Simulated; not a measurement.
# V_Ca in CaO (Fm-3m), charge 0

How does the lattice of CaO (Fm-3m) respond to V_Ca at charge 0, and which states lie at the filling edge? The model is a cell of 64 host atoms with 1 Ca taken out.

Main program and level: unnamed code; plane-wave PAW DFT, r2SCAN; relaxation and single points of a defect supercell.

## Step 1: The structure

The cell holds 63 atoms: 31 Ca and 32 O. Cell: a = 9.591 Å, b = 9.591 Å, c = 9.591 Å, α = 90.0°, β = 90.0°, γ = 90.0°. It derives from CaO (space group Fm-3m). Nearest the centre at fractional (0.500, 0.500, 0.500): O61 at 2.40 Å, O62 at 2.40 Å, O31 at 2.40 Å, O46 at 2.40 Å, O53 at 2.40 Å, O60 at 2.40 Å, Ca59 at 3.39 Å, Ca28 at 3.39 Å.

Screening for the image-charge correction: ε∞ = 3.85, ε0 = 16.67, computed on the host (DFPT, PBEsol, on the r2SCAN cell), and a cell off the functional's own equilibrium shifts the ionic part.

The cell's shortest repeat is 9.6 Å.

The run is spin-polarised, with the moment locked to 2 μB.

## Step 2: Relaxation, r2SCAN

Each atom starts 0.05 Å or so off its site in a random direction: a symmetric start keeps its symmetry, and would miss off-centre moves and Jahn–Teller distortions. Forces are taken at one point at (¼, ¼, ¼). The moment is locked at 2 μB to get this spin state; other moments, where tried, are runs of their own.

File q0_M2.relax/input.yaml:

```yaml
crystal:
  lattice:
    - [9.59076955, 0.0, 0.0]
    - [0.0, 9.59076955, 0.0]
    - [0.0, 0.0, 9.59076955]
  atoms:
    - { symbol: Ca, position: [0.0, 0.0, 0.0] }
    - { symbol: Ca, position: [0.0, 0.25, 0.25] }
    - { symbol: Ca, position: [0.25, 0.0, 0.25] }
    - { symbol: Ca, position: [0.25, 0.25, 0.0] }
    - { symbol: O, position: [0.0, 0.0, 0.25] }
    - { symbol: O, position: [0.0, 0.25, 0.0] }
    - { symbol: O, position: [0.25, 0.0, 0.0] }
    - { symbol: O, position: [0.25, 0.25, 0.25] }
    - { symbol: Ca, position: [0.0, 0.0, 0.5] }
    - { symbol: Ca, position: [0.0, 0.25, 0.75] }
    - { symbol: Ca, position: [0.25, 0.0, 0.75] }
    - { symbol: Ca, position: [0.25, 0.25, 0.5] }
    - { symbol: O, position: [0.0, 0.0, 0.75] }
    - { symbol: O, position: [0.0, 0.25, 0.5] }
    - { symbol: O, position: [0.25, 0.0, 0.5] }
    - { symbol: O, position: [0.25, 0.25, 0.75] }
    - { symbol: Ca, position: [0.0, 0.5, 0.0] }
    - { symbol: Ca, position: [0.0, 0.75, 0.25] }
    - { symbol: Ca, position: [0.25, 0.5, 0.25] }
    - { symbol: Ca, position: [0.25, 0.75, 0.0] }
    - { symbol: O, position: [0.0, 0.5, 0.25] }
    - { symbol: O, position: [0.0, 0.75, 0.0] }
    - { symbol: O, position: [0.25, 0.5, 0.0] }
    - { symbol: O, position: [0.25, 0.75, 0.25] }
    - { symbol: Ca, position: [0.0, 0.5, 0.5] }
    - { symbol: Ca, position: [0.0, 0.75, 0.75] }
    - { symbol: Ca, position: [0.25, 0.5, 0.75] }
    - { symbol: Ca, position: [0.25, 0.75, 0.5] }
    - { symbol: O, position: [0.0, 0.5, 0.75] }
    - { symbol: O, position: [0.0, 0.75, 0.5] }
    - { symbol: O, position: [0.25, 0.5, 0.5] }
    - { symbol: O, position: [0.25, 0.75, 0.75] }
    - { symbol: Ca, position: [0.5, 0.0, 0.0] }
    - { symbol: Ca, position: [0.5, 0.25, 0.25] }
    - { symbol: Ca, position: [0.75, 0.0, 0.25] }
    - { symbol: Ca, position: [0.75, 0.25, 0.0] }
    - { symbol: O, position: [0.5, 0.0, 0.25] }
    - { symbol: O, position: [0.5, 0.25, 0.0] }
    - { symbol: O, position: [0.75, 0.0, 0.0] }
    - { symbol: O, position: [0.75, 0.25, 0.25] }
    - { symbol: Ca, position: [0.5, 0.0, 0.5] }
    - { symbol: Ca, position: [0.5, 0.25, 0.75] }
    - { symbol: Ca, position: [0.75, 0.0, 0.75] }
    - { symbol: Ca, position: [0.75, 0.25, 0.5] }
    - { symbol: O, position: [0.5, 0.0, 0.75] }
    - { symbol: O, position: [0.5, 0.25, 0.5] }
    - { symbol: O, position: [0.75, 0.0, 0.5] }
    - { symbol: O, position: [0.75, 0.25, 0.75] }
    - { symbol: Ca, position: [0.5, 0.5, 0.0] }
    - { symbol: Ca, position: [0.5, 0.75, 0.25] }
    - { symbol: Ca, position: [0.75, 0.5, 0.25] }
    - { symbol: Ca, position: [0.75, 0.75, 0.0] }
    - { symbol: O, position: [0.5, 0.5, 0.25] }
    - { symbol: O, position: [0.5, 0.75, 0.0] }
    - { symbol: O, position: [0.75, 0.5, 0.0] }
    - { symbol: O, position: [0.75, 0.75, 0.25] }
    - { symbol: Ca, position: [0.5, 0.75, 0.75] }
    - { symbol: Ca, position: [0.75, 0.5, 0.75] }
    - { symbol: Ca, position: [0.75, 0.75, 0.5] }
    - { symbol: O, position: [0.5, 0.5, 0.75] }
    - { symbol: O, position: [0.5, 0.75, 0.5] }
    - { symbol: O, position: [0.75, 0.5, 0.5] }
    - { symbol: O, position: [0.75, 0.75, 0.75] }
  host:
    repeats: [2, 2, 2]
    atoms:
      - { symbol: Ca, position: [0.0, 0.0, 0.0] }
      - { symbol: Ca, position: [0.0, 0.5, 0.5] }
      # ... 6 more atoms of the perfect host
basis:
  ecutwfc: 500
  xc_grid: 2
hamiltonian:
  xc: r2scan
  pseudopotentials: { kind: paw, paw: { folder: soft_1 } }
kpoints:
  mp_grid: { grid: [1, 1, 1], shift: [0.25, 0.25, 0.25] }
magnetization:
  spin_polarized: true
  initial_magnetization: 2
  spin_locking: { lock_magnetization: hard }
scf:
  occupations: { method: fixed }
  max_iter: 100
output:
  forces: true
  charged_corrections:
    epsilon: 3.85
    static_epsilon: 16.67
    defect_position: [0.5, 0.5, 0.5]
relax:
  f_tol: 0.02
  max_steps: 80
  random_displacement: { amplitude: 0.05, seed: 8290 }
checkpoint:
  write: "../q0_M2.relax.run"
  compress: false
  write_wavefunctions: true
  write_every: 100000
```

Launch:

```
$ dft run input.yaml --threads 4 --pin off --max-ram 15073MiB --backend cpu --events-out ev --progress --plain --runs-dir out
```

Numbers of over 12 decimals in the logs are rounded to 6 here.

What it wrote:

```text
[... repeated set-up lines and file paths are left out, and long positions are rounded to six places ...]
Warning: This run holds its total moment fixed (magnetization.spin_locking.lock_magnetization: hard) and mixes its density by anderson or broyden (scf.mixing.algorithm, typed or taken by auto). [...]
Engine: dft, aarch64-unknown-linux-gnu
Pseudopotentials: kind: paw
Pseudopotential: Ca, paw, valence charge 10, recommended cutoff 500 eV (meta_gga), soft_1/Ca.paw
Pseudopotential: O, paw, valence charge 6, recommended cutoff 500 eV (meta_gga), soft_1/O.paw
Functional definition: r2SCAN
  parameter k0 = 0.174
  parameter k1 = 0.065
  parameter a1 = 4.9479
  exchange = r2scan_x(k0 = k0, k1 = k1, a1 = a1)
  correlation = r2scan_c
Crystal: 63 atoms, lattice volume = 882.186 Å³
Basis set: ecut = 500 eV, 22335 PW (Γ), exchange–correlation on 144×144×144 points (8 copies of the dense FFT grid, shifted against one another)
Bands: 315, of which v1, the nominal top of the filled ones, is band 251 counted from 1 (250 counted from 0)
Symmetry: 1 space group operations
k-points: 1
Non-local potential: Ca, projectors of the file, l = 0: 3, l = 1: 2, l = 2: 2
Non-local potential: O, projectors of the file, l = 0: 2, l = 1: 2, l = 2: 1
PAW form: soft (Blöchl's): semilocal exchange-correlation on the pseudo side does not see the compensation charge
PAW frozen core: Ca, regenerated for the run's functional (the file was generated under x = pbe(κ = 0.804, μ = 0.219515), c = pbe(β = 0.066725))
PAW frozen core: O, regenerated for the run's functional (the file was generated under x = pbe(κ = 0.804, μ = 0.219515), c = pbe(β = 0.066725))
PAW one-centre angular grid: Ca, 302 points (default); XC on 160 Gauss nodes
PAW one-centre angular grid: O, 302 points (default); XC on 160 Gauss nodes
Initial density: superposition of atomic densities (chi_scale 0.1, normalization cell, long waves kept (reshape's long-wave potential 0.36 eV rms))
Starting moments: Σ|m| = 2 μB on 63 of 63 sites
Initial wavefunctions: pseudopotential atomic-orbital guess
Functional: x = r2scan, c = r2scan; τ floored in thin density (d = 2e-4 eV/Å³)
SCF iter   1: F=—  HF=-74787.804425 eV  |F-HF|=—  |Δ(HF+E_count)|=         —  Δρ=5.10e-2 (↑4.39e-2 ↓5.10e-2)  dr2=7.89e1  dr2_τ=4.69e-1  dr2_m=5.80e-1  M=2.000 μB ∫|m|=2.164 μB  β_m=1.20  ethr=3.10e-3  ⟨swp⟩=6.0  Hψ=1944  notcnv=0  defer=120
preconditioner: auto → Resta (q_TF=auto, 2.484 Å⁻¹)  ε∞=3.1  [insulator: Δε(μ)=0.473 eV  Ē_g=17.926 eV  n_scr=250 (ndim 8)  ℏωp=26.2 eV  f_vac=0.001  ε∞_Penn≈3.1]
spin=Collinear: Resta preconditioning applied to the charge; magnetization (m = ρ↑ − ρ↓) channel mixes plain (no charge-response kernel on spin).
SCF iter   2: F=—  HF=-74778.186108 eV  |F-HF|=—  |Δ(HF+E_count)|=    9.62e0  Δρ=1.93e-2 (↑1.92e-2 ↓1.93e-2)  dr2=1.51e1  dr2_τ=3.01e-1  dr2_m=1.60e-2  M=2.000 μB ∫|m|=2.295 μB  β_m=1.20  ethr=3.10e-3  ⟨swp⟩=4.0  Hψ=1429  notcnv=0  defer=114  κ⁻¹=1.0e0(r=1)
SCF iter   3: F=—  HF=-74777.409991 eV  |F-HF|=—  |Δ(HF+E_count)|=   7.76e-1  Δρ=1.27e-2 (↑1.23e-2 ↓1.27e-2)  dr2=6.57e0  dr2_τ=6.20e-2  dr2_m=2.23e-2  M=2.000 μB ∫|m|=2.363 μB  β_m=1.20  ethr=3.01e-3  ⟨swp⟩=2.5  Hψ=877  notcnv=0  defer=120  κ⁻¹=3.5e-2(r=2)
SCF iter   4: F=—  HF=-74778.492443 eV  |F-HF|=—  |Δ(HF+E_count)|=    1.08e0  Δρ=7.12e-3 (↑5.63e-3 ↓7.12e-3)  dr2=1.17e0  dr2_τ=2.44e-2  dr2_m=7.45e-2  M=2.000 μB ∫|m|=2.390 μB  β_m=1.20  ethr=1.31e-3  ⟨swp⟩=3.5  Hψ=998  notcnv=0  defer=123  κ⁻¹=1.8e-2(r=3)
SCF iter   5: F=—  HF=-74778.773513 eV  |F-HF|=—  |Δ(HF+E_count)|=   2.81e-1  Δρ=6.56e-3 (↑3.47e-3 ↓6.56e-3)  dr2=7.73e-1  dr2_τ=1.27e-2  dr2_m=5.52e-2  M=2.000 μB ∫|m|=2.381 μB  β_m=1.20  ethr=2.34e-4  ⟨swp⟩=2.5  Hψ=830  notcnv=0  defer=123  κ⁻¹=3.4e-3(r=4)
SCF iter   6: F=—  HF=-74778.777934 eV  |F-HF|=—  |Δ(HF+E_count)|=   4.42e-3  Δρ=3.43e-3 (↑2.60e-3 ↓3.43e-3)  dr2=2.13e-1  dr2_τ=5.54e-3  dr2_m=1.49e-2  M=2.000 μB ∫|m|=2.369 μB  β_m=1.20  ethr=1.54e-4  ⟨swp⟩=2.5  Hψ=750  notcnv=0  defer=124  κ⁻¹=2.8e-3(r=5)
SCF iter   7: F=—  HF=-74778.816188 eV  |F-HF|=—  |Δ(HF+E_count)|=   3.83e-2  Δρ=2.66e-3 (↑1.73e-3 ↓2.66e-3)  dr2=1.21e-1  dr2_τ=2.42e-3  dr2_m=7.98e-3  M=2.000 μB ∫|m|=2.358 μB  β_m=1.20  ethr=4.23e-5  ⟨swp⟩=2.0  Hψ=729  notcnv=0  defer=124  κ⁻¹=4.5e-4(r=6)
SCF iter   8: F=—  HF=-74778.827223 eV  |F-HF|=—  |Δ(HF+E_count)|=   1.10e-2  Δρ=7.27e-4 (↑5.41e-4 ↓7.27e-4)  dr2=1.00e-2  dr2_τ=2.58e-4  dr2_m=6.06e-4  M=2.000 μB ∫|m|=2.357 μB  β_m=1.20  ethr=2.41e-5  ⟨swp⟩=2.5  Hψ=868  notcnv=0  defer=123  κ⁻¹=1.7e-4(r=7)
SCF iter   9: F=—  HF=-74778.830372 eV  |F-HF|=—  |Δ(HF+E_count)|=   3.15e-3  Δρ=5.31e-4 (↑2.87e-4 ↓5.31e-4)  dr2=4.69e-3  dr2_τ=1.12e-4  dr2_m=4.22e-4  M=2.000 μB ∫|m|=2.358 μB  β_m=1.20  ethr=2.00e-6  ⟨swp⟩=2.0  Hψ=750  notcnv=0  defer=124  κ⁻¹=7.4e-5(r=8)
SCF iter  10: F=—  HF=-74778.832515 eV  |F-HF|=—  |Δ(HF+E_count)|=   2.14e-3  Δρ=4.98e-4 (↑2.31e-4 ↓4.98e-4)  dr2=3.74e-3  dr2_τ=8.69e-5  dr2_m=3.86e-4  M=2.000 μB ∫|m|=2.358 μB  β_m=1.20  ethr=9.34e-7  ⟨swp⟩=2.0  Hψ=803  notcnv=0  defer=123  κ⁻¹=2.6e-4(r=8)
SCF iter  11: F=—  HF=-74778.832848 eV  |F-HF|=—  |Δ(HF+E_count)|=   3.34e-4  Δρ=2.00e-4 (↑1.75e-4 ↓2.00e-4)  dr2=7.79e-4  dr2_τ=2.37e-5  dr2_m=2.09e-5  M=2.000 μB ∫|m|=2.358 μB  β_m=1.20  ethr=7.44e-7  ⟨swp⟩=2.0  Hψ=680  notcnv=0  defer=123  κ⁻¹=6.2e-5(r=8)
SCF iter  12: F=—  HF=-74778.833212 eV  |F-HF|=—  |Δ(HF+E_count)|=   3.63e-4  Δρ=1.30e-4 (↑1.12e-4 ↓1.30e-4)  dr2=3.48e-4  dr2_τ=9.69e-6  dr2_m=1.14e-5  M=2.000 μB ∫|m|=2.357 μB  β_m=1.20  ethr=1.55e-7  ⟨swp⟩=2.0  Hψ=583  notcnv=0  defer=124  κ⁻¹=1.3e-4(r=8)
SCF iter  13: F=—  HF=-74778.833410 eV  |F-HF|=—  |Δ(HF+E_count)|=   1.98e-4  Δρ=9.46e-5 (↑4.49e-5 ↓9.46e-5)  dr2=1.57e-4  dr2_τ=2.78e-6  dr2_m=1.38e-5  M=2.000 μB ∫|m|=2.357 μB  β_m=1.20  ethr=6.94e-8  ⟨swp⟩=2.0  Hψ=735  notcnv=0  defer=124  κ⁻¹=4.0e-5(r=8)
SCF iter  14: F=—  HF=-74778.833432 eV  |F-HF|=—  |Δ(HF+E_count)|=   2.24e-5  Δρ=4.12e-5 (↑2.23e-5 ↓4.12e-5)  dr2=3.30e-5  dr2_τ=6.96e-7  dr2_m=3.09e-6  M=2.000 μB ∫|m|=2.357 μB  β_m=1.20  ethr=3.13e-8  ⟨swp⟩=2.0  Hψ=731  notcnv=0  defer=124  κ⁻¹=2.7e-4(r=8)
SCF iter  15: F=—  HF=-74778.833440 eV  |F-HF|=—  |Δ(HF+E_count)|=   7.17e-6  Δρ=2.71e-5 (↑1.64e-5 ↓2.71e-5)  dr2=1.44e-5  dr2_τ=2.73e-7  dr2_m=9.34e-7  M=2.000 μB ∫|m|=2.356 μB  β_m=1.20  ethr=6.57e-9  ⟨swp⟩=2.0  Hψ=744  notcnv=0  defer=124  κ⁻¹=5.0e-5(r=8)
SCF iter  16: F=—  HF=-74778.833442 eV  |F-HF|=—  |Δ(HF+E_count)|=   2.71e-6  Δρ=2.18e-5 (↑1.24e-5 ↓2.18e-5)  dr2=7.74e-6  dr2_τ=1.86e-7  dr2_m=6.91e-7  M=2.000 μB ∫|m|=2.357 μB  β_m=1.20  ethr=1.99e-9  ⟨swp⟩=3.0  Hψ=1368  notcnv=0  κ⁻¹=2.8e-4(r=8)
[...]
SCF iter   3: F=—  HF=-74780.225208 eV  |F-HF|=—  |Δ(HF+E_count)|=   6.85e-6  Δρ=2.18e-4 (↑1.32e-4 ↓2.18e-4)  dr2=7.92e-4  dr2_τ=1.87e-5  dr2_m=6.31e-5  M=2.000 μB ∫|m|=2.367 μB  β_m=1.20  ethr=3.91e-7  ⟨swp⟩=2.0  Hψ=646  notcnv=0  defer=123  κ⁻¹=7.3e-2(r=2)
SCF iter   4: F=—  HF=-74780.225175 eV  |F-HF|=—  |Δ(HF+E_count)|=   3.30e-5  Δρ=8.91e-5 (↑8.91e-5 ↓8.65e-5)  dr2=2.45e-4  dr2_τ=4.72e-6  dr2_m=2.85e-6  M=2.000 μB ∫|m|=2.367 μB  β_m=1.20  ethr=1.58e-7  ⟨swp⟩=2.0  Hψ=734  notcnv=0  defer=114  κ⁻¹=2.1e-2(r=3)
SCF iter   5: F=—  HF=-74780.225169 eV  |F-HF|=—  |Δ(HF+E_count)|=   5.44e-6  Δρ=1.08e-4 (↑4.55e-5 ↓1.08e-4)  dr2=1.90e-4  dr2_τ=3.84e-6  dr2_m=1.94e-5  M=2.000 μB ∫|m|=2.367 μB  β_m=1.20  ethr=4.87e-8  ⟨swp⟩=2.0  Hψ=886  notcnv=0  defer=114  κ⁻¹=2.3e-3(r=4)
SCF iter   6: F=—  HF=-74780.225160 eV  |F-HF|=—  |Δ(HF+E_count)|=   9.50e-6  Δρ=2.95e-5 (↑2.80e-5 ↓2.95e-5)  dr2=2.09e-5  dr2_τ=6.12e-7  dr2_m=7.39e-7  M=2.000 μB ∫|m|=2.367 μB  β_m=1.20  ethr=3.79e-8  ⟨swp⟩=2.0  Hψ=705  notcnv=0  defer=114  κ⁻¹=1.4e-3(r=5)
SCF iter   7: F=—  HF=-74780.226566 eV  |F-HF|=—  |Δ(HF+E_count)|=   1.41e-3  Δρ=1.98e-5 (↑1.46e-5 ↓1.98e-5)  dr2=7.99e-6  dr2_τ=1.70e-7  dr2_m=3.10e-7  M=2.000 μB ∫|m|=2.367 μB  β_m=1.20  ethr=4.17e-9  ⟨swp⟩=2.0  Hψ=676  notcnv=0  defer=114  κ⁻¹=1.5e-4(r=6)
SCF iter   8: F=—  HF=-74780.226566 eV  |F-HF|=—  |Δ(HF+E_count)|=   3.16e-7  Δρ=1.17e-5 (↑6.09e-6 ↓1.17e-5)  dr2=2.37e-6  dr2_τ=5.86e-8  dr2_m=2.16e-7  M=2.000 μB ∫|m|=2.367 μB  β_m=1.20  ethr=1.59e-9  ⟨swp⟩=2.0  Hψ=731  notcnv=0  defer=114  κ⁻¹=5.7e-5(r=7)
SCF iter   9: F=—  HF=-74780.226566 eV  |F-HF|=—  |Δ(HF+E_count)|=   5.78e-8  Δρ=5.61e-6 (↑4.02e-6 ↓5.61e-6)  dr2=8.23e-7  dr2_τ=1.48e-8  dr2_m=2.24e-8  M=2.000 μB ∫|m|=2.367 μB  β_m=1.20  ethr=4.72e-10  ⟨swp⟩=2.0  Hψ=673  notcnv=0  defer=114  κ⁻¹=2.2e-5(r=8)
SCF iter  10: F=—  HF=-74780.226566 eV  |F-HF|=—  |Δ(HF+E_count)|=   1.01e-7  Δρ=3.97e-6 (↑2.08e-6 ↓3.97e-6)  dr2=2.26e-7  dr2_τ=5.81e-9  dr2_m=2.33e-8  M=2.000 μB ∫|m|=2.367 μB  β_m=1.20  ethr=1.64e-10  ⟨swp⟩=2.0  Hψ=738  notcnv=0  defer=114  κ⁻¹=2.5e-5(r=8)
SCF iter  11: F=-74780.226566 eV  HF=-74780.226566 eV  |F-HF|=1.01e-8  |Δ(HF+E_count)|=   1.06e-8  Δρ=1.84e-6 (↑1.63e-6 ↓1.84e-6)  dr2=5.95e-8  dr2_τ=1.54e-9  dr2_m=1.70e-9  M=2.000 μB ∫|m|=2.367 μB  ethr=1.99e-11  ⟨swp⟩=3.0  Hψ=1361  notcnv=0
SCF 4 converged in 11 iterations: F = -74780.226566 eV  dr2 = 5.95e-8
relax step   4: F+E_penalty+E_count = -74780.22656648 eV  Δ(F+E_penalty+E_count) = -2.964e-3 eV  max|allowed force component| = 1.771e-2 eV/Å  Δτ_max = 0.0080 Å  (11 SCF iters, accepted)
NSCF: frozen V_eff on 1 k-points
the band table was solved once a step of the walk had ended and its energy, with any forces and stress, was formed, with the checks that follow a solve (2788 applications of the Hamiltonian). They found nothing against the state; [...]
iter 1 solved again at ethr=1.19e-11 eV; its pass at ethr=3.10e-3 eV (dr2=5.95e-8 eV) is discarded
SCF iter   1: F=—  HF=-74780.226566 eV  |F-HF|=—  |Δ(HF+E_count)|=         —  Δρ=1.84e-6 (↑1.63e-6 ↓1.84e-6)  dr2=5.96e-8  dr2_τ=1.54e-9  dr2_m=1.70e-9  M=2.000 μB ∫|m|=2.367 μB  β_m=1.20  ethr=1.19e-11  ⟨swp⟩=1.0  Hψ=1754  notcnv=0
SCF iter   2: F=-74780.226566 eV  HF=-74780.226566 eV  |F-HF|=1.48e-8  |Δ(HF+E_count)|=   8.70e-9  Δρ=1.20e-6 (↑1.20e-6 ↓1.19e-6)  dr2=2.72e-8  dr2_τ=8.31e-10  dr2_m=1.77e-10  M=2.000 μB ∫|m|=2.367 μB  ethr=1.19e-11  ⟨swp⟩=3.0  Hψ=1175  notcnv=0
SCF 5 converged in 2 iterations: F = -74780.226566 eV  dr2 = 2.72e-8
NSCF: frozen V_eff on 1 k-points
the band table was solved once a step of the walk had ended and its energy, with any forces and stress, was formed, with the checks that follow a solve (1935 applications of the Hamiltonian). They found nothing against the state; [...]
SCF converged after 2 iterations
Stability not checked: this state was not tested for a lower state beside it, because the mixer in use, unlike msr1, does not test its closes by its own steps (another_mixer; see scf.mixing.algorithm and scf.lower_state_search)
Magnetization: 2.0000 μB (252.0000 up, 250.0000 down)
Absolute magnetization: 2.3745 μB (∫|ρ↑−ρ↓|, with the PAW one-centre terms)
Spin contamination: 0.0155 ħ² per cell (⟨S²⟩ above its minimum at these occupations)
Per-site moments (μB) at R_I (Å): [(-3.989876781235467e-5, 0.987708), (-0.00039044, 0.987929), (-0.000394189, 0.987531), [... 60 left out ...]
Free energy (F): -74780.226566 eV
Harris-Foulkes:  -74780.226566 eV  (|F-HF|=1.48e-8)
Internal energy: -74780.226566 eV  (E = F + TS)
E sigma→0 (E₀):  -74780.226566 eV
Fermi energy:    6.860071 (↑ 6.849101, ↓ 6.860071) eV
--- Per-component energies (eV) ---
  E_band       = -3673.936364
  E_kinetic    = 13389.901420
  E_local      = -29007.549837  (includes V_loc(G=0)·N_el)
  E_nonlocal   = 4433.739989
  E_hartree    = 9742.893329
  E_xc         = -6271.880775
  E_vxc        = -8933.185975  (∫ρ·V_xc dr)
  E_paw        = -32272.806246  (= ΣΔE_a)
  E_vpaw       = -3592.756775  (= ΣTr[D̂ρ^β])
  E_aug_tail   = 0.008532  (compensation charges beyond the density's cutoff)
  E_vtau       = 550.116626  (kinetic-family band-sum trace: ∫τ·v_τ [+ j·A + Jᵃ·Aᵃ] dr)
  E_ewald      = -34786.670231
  E_core_change = -7.862748  (= ΣΔE_core)
  E_smearing   = -0.000000  (= −TS)
  E_closure    = -0.000000  (closes the sum)
  Σ components = -74780.226566   (vs F -74780.226566, Δ=0.00e0)
--- Forces (eV/Å), atoms counted from 1 ---
  atom   1  Ca    -0.01654370     0.00676368    -0.01011785
  atom   2  Ca    -0.00093445     0.00489545    -0.00004380
  [... 9 atoms left out ...]
  atom  12  Ca     0.01047267    -0.00249003    -0.00754741
  [... 6 atoms left out ...]
  atom  19  Ca     0.00369126    -0.00678882     0.00658157
  [... 11 atoms left out ...]
  atom  31  O     -0.00803634    -0.00323591    -0.00971416
  [... 10 atoms left out ...]
  atom  42  Ca    -0.00203714     0.00124639    -0.00692660
  [... 1 atom left out ...]
  atom  44  Ca    -0.00161553    -0.00335842     0.00396617
  [... 1 atom left out ...]
  atom  46  O      0.00005582    -0.00248631     0.00174737
  [... 6 atoms left out ...]
  atom  53  O      0.00430278    -0.00187293    -0.01120749
  [... 6 atoms left out ...]
  atom  60  O      0.00509565     0.00285984     0.01455140
  atom  61  O      0.00676566    -0.00692377     0.00987321
  atom  62  O      0.00101297     0.00786813     0.00089633
  [... 1 atom left out ...]
  max |Σ_I F_I| component: 7.38e-2 eV/Å
--- Band table (eV) ---
  k-point 0 ↑: bands = ["-31.9592", "-31.9391", "-31.9384", "-31.9271", [... 307 left out ...] "15.3253", "15.3255", "15.3468", "15.3485"]
  k-point 0 ↓: bands = ["-31.9635", "-31.9435", "-31.9428", "-31.9320", [... 307 left out ...] "15.3344", "15.3346", "15.3545", "15.3567"]
--- Relaxed structure (4 steps of the walk, 4 accepted, 0 SCFs on fresh bases) ---
  F+E_penalty+E_count = -74780.22656648 eV   max|allowed force component| = 1.771e-2 eV/Å
  atoms:
    - { symbol: Ca, position: [-0.000102, -1.1305234348428477e-6, 7.369116803085161e-5] }
    - { symbol: Ca, position: [-0.000267, 0.250370, 0.250202] }
    [... 9 atoms left out ...]
    - { symbol: Ca, position: [0.251830, 0.252249, 0.499868] }
    [... 6 atoms left out ...]
    - { symbol: Ca, position: [0.251837, 0.499977, 0.252017] }
    [... 11 atoms left out ...]
    - { symbol: O, position: [0.233535, 0.499621, 0.499568] }
    [... 10 atoms left out ...]
    - { symbol: Ca, position: [0.499824, 0.252436, 0.747755] }
    [... 1 atom left out ...]
    - { symbol: Ca, position: [0.747444, 0.252574, 0.499969] }
    [... 1 atom left out ...]
    - { symbol: O, position: [0.499267, 0.233785, 0.499478] }
    [... 6 atoms left out ...]
    - { symbol: O, position: [0.499157, 0.499596, 0.233808] }
    [... 6 atoms left out ...]
    - { symbol: O, position: [0.500299, 0.500589, 0.766157] }
    - { symbol: O, position: [0.500230, 0.766652, 0.500400] }
    - { symbol: O, position: [0.766183, 0.500518, 0.500533] }
    [... 1 atom left out ...]
```

Run time: 4.3 min. Hardware: 4 threads of Arm Neoverse V2, shared host; peak memory 4.1 GiB; 17 min of CPU time.

(Continued in part 2 of 2.)

[Logs are printed without paths, hosts, clocks, repeated set-up lines and the standing remarks that a program may print on its own settings, such as how far it seeks lower states.]

[Hosts, paths, dates, database ids (printed as entryN), source tags and the programs' standing remarks are cut or masked in the printed files.]

[A defect's name tells the site on which it was built; relaxed atoms can leave that site.]

[For some hosts the program warned that the k-mesh of the response run may be too coarse for force constants and the static dielectric constant; such warnings are not shown here.]
